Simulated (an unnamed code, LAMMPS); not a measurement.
## Charge trapping in a frame of liquid Na2CO3 from 1140 K (108 atoms)

Does an extra electron or hole in a frame of liquid Na2CO3 from 1140 K (108 atoms) stay spread out, or do the atoms trap it?

Program: the unnamed code. Level of theory: Kohn-Sham DFT, r2SCAN, PAW (set soft_2), plane waves. Results are calculated unless marked as measured.

## (1) Set-up

The cell holds 108 atoms: 18 C, 54 O and 36 Na. Cell: a = 11.716 Å, b = 11.716 Å, c = 11.716 Å, α = 90.0°, β = 90.0°, γ = 90.0°. 36 Na+, 18 CO3 2- placed at random, at 1.97 g/cm³; overlaps pushed apart, then 10 ps at 1540 K with harmonic planar carbonate ions with charges +1 on C and -1 on O; Joung-Cheatham ions (J. Phys. Chem. B 112, 9020 (2008)); charges of ions scaled by 0.8. Snapshot after 20 ps at 1140 K and fixed volume.

What the set-up can't give: The network of bonds at the start is that of the classical potential that made the cell, and needn't be the one that DFT or experiment would give. Sampling is at Γ alone, for a cell whose shortest periodic width is 12 Å. The liquid is relaxed first, so the results are those of a frozen frame at zero temperature.

## (2) Single point at the start

A single point comes first, to see the forces before anything moves.

Input file input.yaml:

```yaml
crystal:
  lattice:
    - [11.71575, 0.0, 0.0]
    - [0.0, 11.71575, 0.0]
    - [0.0, 0.0, 11.71575]
  atoms:
    - { symbol: C, position: [0.31955, 0.09018, 0.60437] }
    - { symbol: O, position: [0.40874, 0.10946, 0.54656] }
    - { symbol: O, position: [0.32669, 0.04444, 0.70223] }
    - { symbol: O, position: [0.23659, 0.14754, 0.58867] }
    - { symbol: C, position: [0.5722, 0.88849, 0.34705] }
    - { symbol: O, position: [0.56732, 0.96339, 0.42737] }
    - { symbol: O, position: [0.49502, 0.87974, 0.27438] }
    - { symbol: O, position: [0.66225, 0.83492, 0.32261] }
    - { symbol: C, position: [0.88152, 0.60498, 0.41878] }
    - { symbol: O, position: [0.85886, 0.70803, 0.43906] }
    - { symbol: O, position: [0.81621, 0.54184, 0.48089] }
    - { symbol: O, position: [0.97588, 0.57783, 0.35933] }
    - { symbol: C, position: [0.67984, 0.21316, 0.76673] }
    - { symbol: O, position: [0.6563, 0.30747, 0.71607] }
    - { symbol: O, position: [0.6392, 0.13161, 0.71416] }
    - { symbol: O, position: [0.76233, 0.19517, 0.83839] }
    - { symbol: C, position: [0.68378, 0.29855, 0.27794] }
    - { symbol: O, position: [0.63011, 0.21379, 0.32052] }
    - { symbol: O, position: [0.71558, 0.29211, 0.17705] }
    - { symbol: O, position: [0.67197, 0.39249, 0.33518] }
    - { symbol: C, position: [0.37289, 0.42354, 0.85245] }
    - { symbol: O, position: [0.36802, 0.35429, 0.77475] }
    - { symbol: O, position: [0.36076, 0.37651, 0.95465] }
    - { symbol: O, position: [0.34156, 0.52063, 0.83309] }
    - { symbol: C, position: [0.56555, 0.73939, 0.6888] }
    - { symbol: O, position: [0.46397, 0.76364, 0.69395] }
    - { symbol: O, position: [0.65028, 0.80742, 0.71194] }
    - { symbol: O, position: [0.58117, 0.63137, 0.66614] }
    - { symbol: C, position: [0.81595, 0.90078, 0.05665] }
    - { symbol: O, position: [0.74789, 0.88967, 0.97357] }
    - { symbol: O, position: [0.84648, 0.00314, 0.09257] }
    - { symbol: O, position: [0.88078, 0.81845, 0.08974] }
    - { symbol: C, position: [0.13647, 0.77117, 0.27114] }
    - { symbol: O, position: [0.16158, 0.67366, 0.21971] }
    - { symbol: O, position: [0.21572, 0.84183, 0.31099] }
    - { symbol: O, position: [0.04597, 0.81213, 0.24626] }
    - { symbol: C, position: [0.47767, 0.02463, 0.99014] }
    - { symbol: O, position: [0.48666, 0.06658, 0.08915] }
    - { symbol: O, position: [0.44698, 0.10057, 0.91599] }
    - { symbol: O, position: [0.46547, 0.91117, 0.9617] }
    - { symbol: C, position: [0.37817, 0.54758, 0.45561] }
    - { symbol: O, position: [0.32642, 0.52115, 0.36193] }
    - { symbol: O, position: [0.37572, 0.64744, 0.48008] }
    - { symbol: O, position: [0.44538, 0.47875, 0.50115] }
    - { symbol: C, position: [0.0886, 0.35962, 0.57919] }
    - { symbol: O, position: [0.99311, 0.3114, 0.59813] }
    - { symbol: O, position: [0.11692, 0.38411, 0.47587] }
    - { symbol: O, position: [0.12562, 0.42029, 0.6594] }
    - { symbol: C, position: [0.09705, 0.03836, 0.95247] }
    - { symbol: O, position: [0.04566, 0.97175, 0.87951] }
    - { symbol: O, position: [0.07406, 0.13011, 0.92363] }
    - { symbol: O, position: [0.16773, 0.00948, 0.02482] }
    - { symbol: C, position: [0.93394, 0.01739, 0.49109] }
    - { symbol: O, position: [0.02481, 0.99228, 0.44422] }
    - { symbol: O, position: [0.94685, 0.02471, 0.60246] }
    - { symbol: O, position: [0.84498, 0.05254, 0.43834] }
    - { symbol: C, position: [0.96918, 0.49147, 0.00976] }
    - { symbol: O, position: [0.87973, 0.52229, 0.03904] }
    - { symbol: O, position: [0.06754, 0.55391, 0.00878] }
    - { symbol: O, position: [0.9754, 0.40498, 0.95451] }
    - { symbol: C, position: [0.09781, 0.76323, 0.73065] }
    - { symbol: O, position: [0.0615, 0.68974, 0.7906] }
    - { symbol: O, position: [0.02852, 0.77712, 0.66196] }
    - { symbol: O, position: [0.20385, 0.7832, 0.72109] }
    - { symbol: C, position: [0.15061, 0.23708, 0.27817] }
    - { symbol: O, position: [0.05362, 0.21519, 0.25026] }
    - { symbol: O, position: [0.21662, 0.1438, 0.278] }
    - { symbol: O, position: [0.20783, 0.31512, 0.21928] }
    - { symbol: C, position: [0.53167, 0.63203, 0.13731] }
    - { symbol: O, position: [0.54923, 0.54855, 0.21147] }
    - { symbol: O, position: [0.43926, 0.66655, 0.11382] }
    - { symbol: O, position: [0.59761, 0.63603, 0.05184] }
    - { symbol: Na, position: [0.82576, 0.34025, 0.64438] }
    - { symbol: Na, position: [0.13758, 0.48546, 0.32549] }
    - { symbol: Na, position: [0.38432, 0.69838, 0.29422] }
    - { symbol: Na, position: [0.05673, 0.79822, 0.46022] }
    - { symbol: Na, position: [0.56519, 0.82641, 0.10727] }
    - { symbol: Na, position: [0.39772, 0.85828, 0.51138] }
    [... 24 atom lines left out ...]
    - { symbol: Na, position: [0.26746, 0.57955, 0.63179] }
    - { symbol: Na, position: [0.50305, 0.45071, 0.67592] }
    - { symbol: Na, position: [0.7426, 0.68764, 0.89767] }
    - { symbol: Na, position: [0.74774, 0.87572, 0.53327] }
    - { symbol: Na, position: [0.65357, 0.11943, 0.4994] }
    - { symbol: Na, position: [0.40544, 0.12316, 0.34104] }
kpoints:
  mp_grid: { grid: [1, 1, 1] }
hamiltonian:
  xc: r2scan
scf:
  occupations: { method: fixed }
output:
  forces: true
```

Command:

```console
dft run input.yaml --threads 8 --pin off --max-ram 15872MiB --backend cpu --events-out ev --progress --plain --runs-dir out
```

The log of the run:

```text
Engine: dft, aarch64-unknown-linux-gnu
Pseudopotentials: kind: paw
Pseudopotential: C, paw, valence charge 4, recommended cutoff 500 eV (meta_gga), C.paw
Pseudopotential: O, paw, valence charge 6, recommended cutoff 500 eV (meta_gga), O.paw
Pseudopotential: Na, paw, valence charge 9, recommended cutoff 500 eV (meta_gga), Na.paw
[... 6 lines on functional and potentials left out ...]
Crystal: 108 atoms, lattice volume = 1608.090 Å³
Basis set: ecut = 500 eV, 40747 PW (Γ), exchange–correlation on 360×360×360 points (64 copies of the dense FFT grid, shifted against one another)
Bands: 468, of which v1, the nominal top of the filled ones, is band 360 counted from 1 (359 counted from 0)
Symmetry: 1 space group operations
Space group: P1 (ITA 1), of the structure as read, at distance tolerance 1.2e-4 Å
k-points: 1
[... 10 lines on functional and potentials left out ...]
Initial density: superposition of atomic densities (neutral atoms: chi_scale 0, normalization atom), corrected by the library's trained network
Initial wavefunctions: pseudopotential atomic-orbital guess
Functional: x = r2scan, c = r2scan; τ floored in thin density (d = 2e-4 eV/Å³)
SCF iter   1: F=—  HF=-88847.845080 eV  |F-HF|=—  |Δ(HF+E_count)|=         —  Δρ=1.04e-2  dr2=1.60e0  dr2_τ=1.10e1  ethr=1.77e-3  ⟨swp⟩=5.0  Hψ=1422  notcnv=0  defer=106
preconditioner: auto → Resta (q_TF=auto, 2.386 Å⁻¹)  ε∞=2.2  [insulator: Δε(μ)=2.287 eV  Ē_g=21.481 eV  n_scr=364 (ndim 8)  ℏωp=23.6 eV  f_vac=0.268  ε∞_Penn≈2.2]
SCF iter   2: F=—  HF=-88849.216492 eV  |F-HF|=—  |Δ(HF+E_count)|=    1.37e0  Δρ=4.54e-3  dr2=2.01e-1  dr2_τ=5.30e-2  ethr=2.22e-4  ⟨swp⟩=2.0  Hψ=809  notcnv=0  defer=104
SCF iter   3: F=—  HF=-88849.188547 eV  |F-HF|=—  |Δ(HF+E_count)|=   2.79e-2  Δρ=1.59e-3  dr2=4.86e-2  dr2_τ=3.94e-3  ethr=2.80e-5  ⟨swp⟩=3.0  Hψ=543  notcnv=0  defer=106
SCF iter   4: F=—  HF=-88849.182732 eV  |F-HF|=—  |Δ(HF+E_count)|=   5.81e-3  Δρ=6.19e-4  dr2=6.49e-3  dr2_τ=7.48e-4  ethr=6.75e-6  ⟨swp⟩=3.0  Hψ=560  notcnv=0  defer=106
SCF iter   5: F=—  HF=-88849.183363 eV  |F-HF|=—  |Δ(HF+E_count)|=   6.31e-4  Δρ=2.80e-4  dr2=1.20e-3  dr2_τ=1.58e-4  ethr=9.01e-7  ⟨swp⟩=2.0  Hψ=677  notcnv=0  defer=106
SCF iter   6: F=—  HF=-88849.183583 eV  |F-HF|=—  |Δ(HF+E_count)|=   2.20e-4  Δρ=1.05e-4  dr2=1.61e-4  dr2_τ=1.78e-5  ethr=1.67e-7  ⟨swp⟩=2.0  Hψ=611  notcnv=0  defer=106
SCF iter   7: F=—  HF=-88849.183707 eV  |F-HF|=—  |Δ(HF+E_count)|=   1.23e-4  Δρ=3.73e-5  dr2=1.96e-5  dr2_τ=2.53e-6  ethr=2.24e-8  ⟨swp⟩=2.0  Hψ=690  notcnv=0  defer=106
SCF iter   8: F=—  HF=-88849.184413 eV  |F-HF|=—  |Δ(HF+E_count)|=   7.07e-4  Δρ=1.29e-5  dr2=2.85e-6  dr2_τ=3.64e-7  ethr=2.72e-9  ⟨swp⟩=2.0  Hψ=686  notcnv=0  defer=104
SCF iter   9: F=—  HF=-88849.184416 eV  |F-HF|=—  |Δ(HF+E_count)|=   2.70e-6  Δρ=4.80e-6  dr2=4.28e-7  dr2_τ=4.39e-8  ethr=3.96e-10  ⟨swp⟩=2.0  Hψ=559  notcnv=0  defer=104
SCF iter  10: F=—  HF=-88849.184416 eV  |F-HF|=—  |Δ(HF+E_count)|=   4.85e-7  Δρ=3.68e-6  dr2=2.06e-7  dr2_τ=2.62e-8  ethr=1.39e-11  ⟨swp⟩=5.0  Hψ=1613  notcnv=0
SCF iter  11: F=-88849.184416 eV  HF=-88849.184416 eV  |F-HF|=1.05e-8  |Δ(HF+E_count)|=   4.80e-8  Δρ=7.91e-7  dr2=1.13e-8  dr2_τ=1.37e-9  ethr=1.39e-11  ⟨swp⟩=5.0  Hψ=1344  notcnv=0
SCF 1 converged in 11 iterations: F = -88849.184416 eV  dr2 = 1.13e-8
  greatest PAW one-centre occupation: 1.000 electrons in one spin orbital (limit 2), on the Na atom at site 90 (counted from 0), in its partial waves of l = 0
SCF converged after 11 iterations
Free energy (F): -88849.184416 eV
Harris-Foulkes:  -88849.184416 eV  (|F-HF|=1.05e-8)
Internal energy: -88849.184416 eV  (E = F + TS)
E sigma→0 (E₀):  -88849.184416 eV
Fermi energy:    3.069033 eV
--- Per-component energies (eV) ---
  E_band       = -10971.619396
  E_kinetic    = 15618.606560
  E_local      = -81575.180937  (includes V_loc(G=0)·N_el)
  E_nonlocal   = 7247.789480
  E_hartree    = 30033.407784
  E_xc         = -6134.995877
  E_vxc        = -8918.059903  (∫ρ·V_xc dr)
  E_paw        = -20124.349194  (= ΣΔE_a)
  E_vpaw       = -4059.907908  (= ΣTr[D̂ρ^β])
  E_aug_tail   = 0.056585  (compensation charges beyond the density's cutoff)
  E_vtau       = 648.265961  (kinetic-family band-sum trace: ∫τ·v_τ [+ j·A + Jᵃ·Aᵃ] dr)
  E_ewald      = -33911.402459
  E_core_change = -3.116359  (= ΣΔE_core)
  E_smearing   = -0.000000  (= −TS)
  E_closure    = 0.000000  (closes the sum)
  Σ components = -88849.184416   (vs F -88849.184416, Δ=0.00e0)
--- Forces (eV/Å), atoms counted from 1 ---
  atom   1  C      3.58439209     1.45425385     1.50486258
  atom   2  O      1.88259470    -1.14207901    -1.84525372
  atom   3  O      0.44368255    -3.53236214     2.48916604
  atom   4  O     -7.28730065     3.10164043    -2.35532011
  atom   5  C      2.20312145     1.68711871    -0.73491574
  atom   6  O     -0.40053547    -0.68254164     1.18727469
  atom   7  O     -4.43945505    -0.11650879    -1.12763503
  atom   8  O      2.42412429    -1.09343978     0.97317073
  atom   9  C      1.50401711     0.34298109     1.46949981
  atom  10  O      0.86638937     3.71807888    -0.84604306
  atom  11  O      0.96668330    -3.27308416    -0.55443628
  atom  12  O     -3.20575904    -0.70446615     0.80654677
  atom  13  C      3.33101035     0.33678906    -1.03773044
  atom  14  O     -0.32424655     3.19211797     1.21661530
[...]
atom 107  Na    -0.23728743     0.11064260    -0.17526735
  atom 108  Na     0.37723665    -0.95910422     0.63439019
  max |Σ_I F_I| component: 8.53e-4 eV/Å
```

Elapsed: 55 s, on 8 threads of Arm Neoverse N1, shared host; peak memory 4.6 GiB.

Reading the cycles: dr2 is the Hartree energy of the density residual (eV), the measure of convergence; HF is the Harris–Foulkes estimate of the energy, which meets the free energy F at convergence.

The r.m.s. force at the start is 2.6 eV/Å.

(Part 1 of 4 ends here.)

[Logs are printed without paths, hosts, clocks, repeated set-up lines and the standing remarks that a program may print on its own settings, such as how far it seeks lower states.]

[Hosts, paths, dates, database ids (printed as entryN), source tags and the programs' standing remarks are cut or masked in the printed files.]
